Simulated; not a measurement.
# Calculated records

```
! title: HfF4 (C2/c): relaxation for a chemical potential
! method: plane-wave PAW DFT, PBEsol; relaxation of a reference phase for chemical potentials; PAW set soft_1
! program: unnamed code
! settings: cutoff 420 eV, 4×4×5 k-mesh, smearing width 0.01 eV, PAW set soft 1
! cost: 1 run, 4 min in all on 4 threads of Arm Neoverse V2, shared host (the runs of this entry)
! formation energy from Hf (hcp) and F (F2 molecule): -3.749 eV/atom
! volume per atom, start and end: 11.82 and 12.02 Å³
! cell vectors at the end, lengths: 7.680, 7.680, 7.673 Å
CELL_PARAMETERS angstrom
5.87230 -4.94965 0.00522
5.87230 4.94965 0.00522
-4.52063 0.00000 6.20022
ATOMIC_POSITIONS crystal
Hf 0.78589 0.21411 0.25000
Hf 0.21411 0.78589 0.75000
Hf 0.63397 0.77630 0.33283
Hf 0.22370 0.36603 0.16717
Hf 0.36603 0.22370 0.66717
Hf 0.77630 0.63397 0.83283
F 0.74147 0.68240 0.10609
F 0.31760 0.25853 0.39391
F 0.25853 0.31760 0.89391
F 0.68240 0.74147 0.60609
F 0.59877 0.18388 0.92504
F 0.81612 0.40123 0.57496
F 0.60656 0.39344 0.75000
F 0.39344 0.60656 0.25000
F 0.49775 0.73928 0.78287
F 0.26072 0.50225 0.71713
F 0.50225 0.26072 0.21713
F 0.73928 0.49775 0.28287
F 0.27652 0.97025 0.65029
F 0.02975 0.72348 0.84971
F 0.72348 0.02975 0.34971
F 0.97025 0.27652 0.15029
F 0.50000 0.00000 0.50000
F 0.00000 0.50000 0.00000
F 0.93673 0.82835 0.54405
F 0.17165 0.06327 0.95595
F 0.06327 0.17165 0.45595
F 0.82835 0.93673 0.04405
F 0.18388 0.59877 0.42504
F 0.40123 0.81612 0.07496
```

[Logs are printed without paths, hosts, clocks, repeated set-up lines and the standing remarks that a program may print on its own settings, such as how far it seeks lower states.]

[Hosts, paths, dates, database ids (printed as entryN), source tags and the programs' standing remarks are cut or masked in the printed files.]
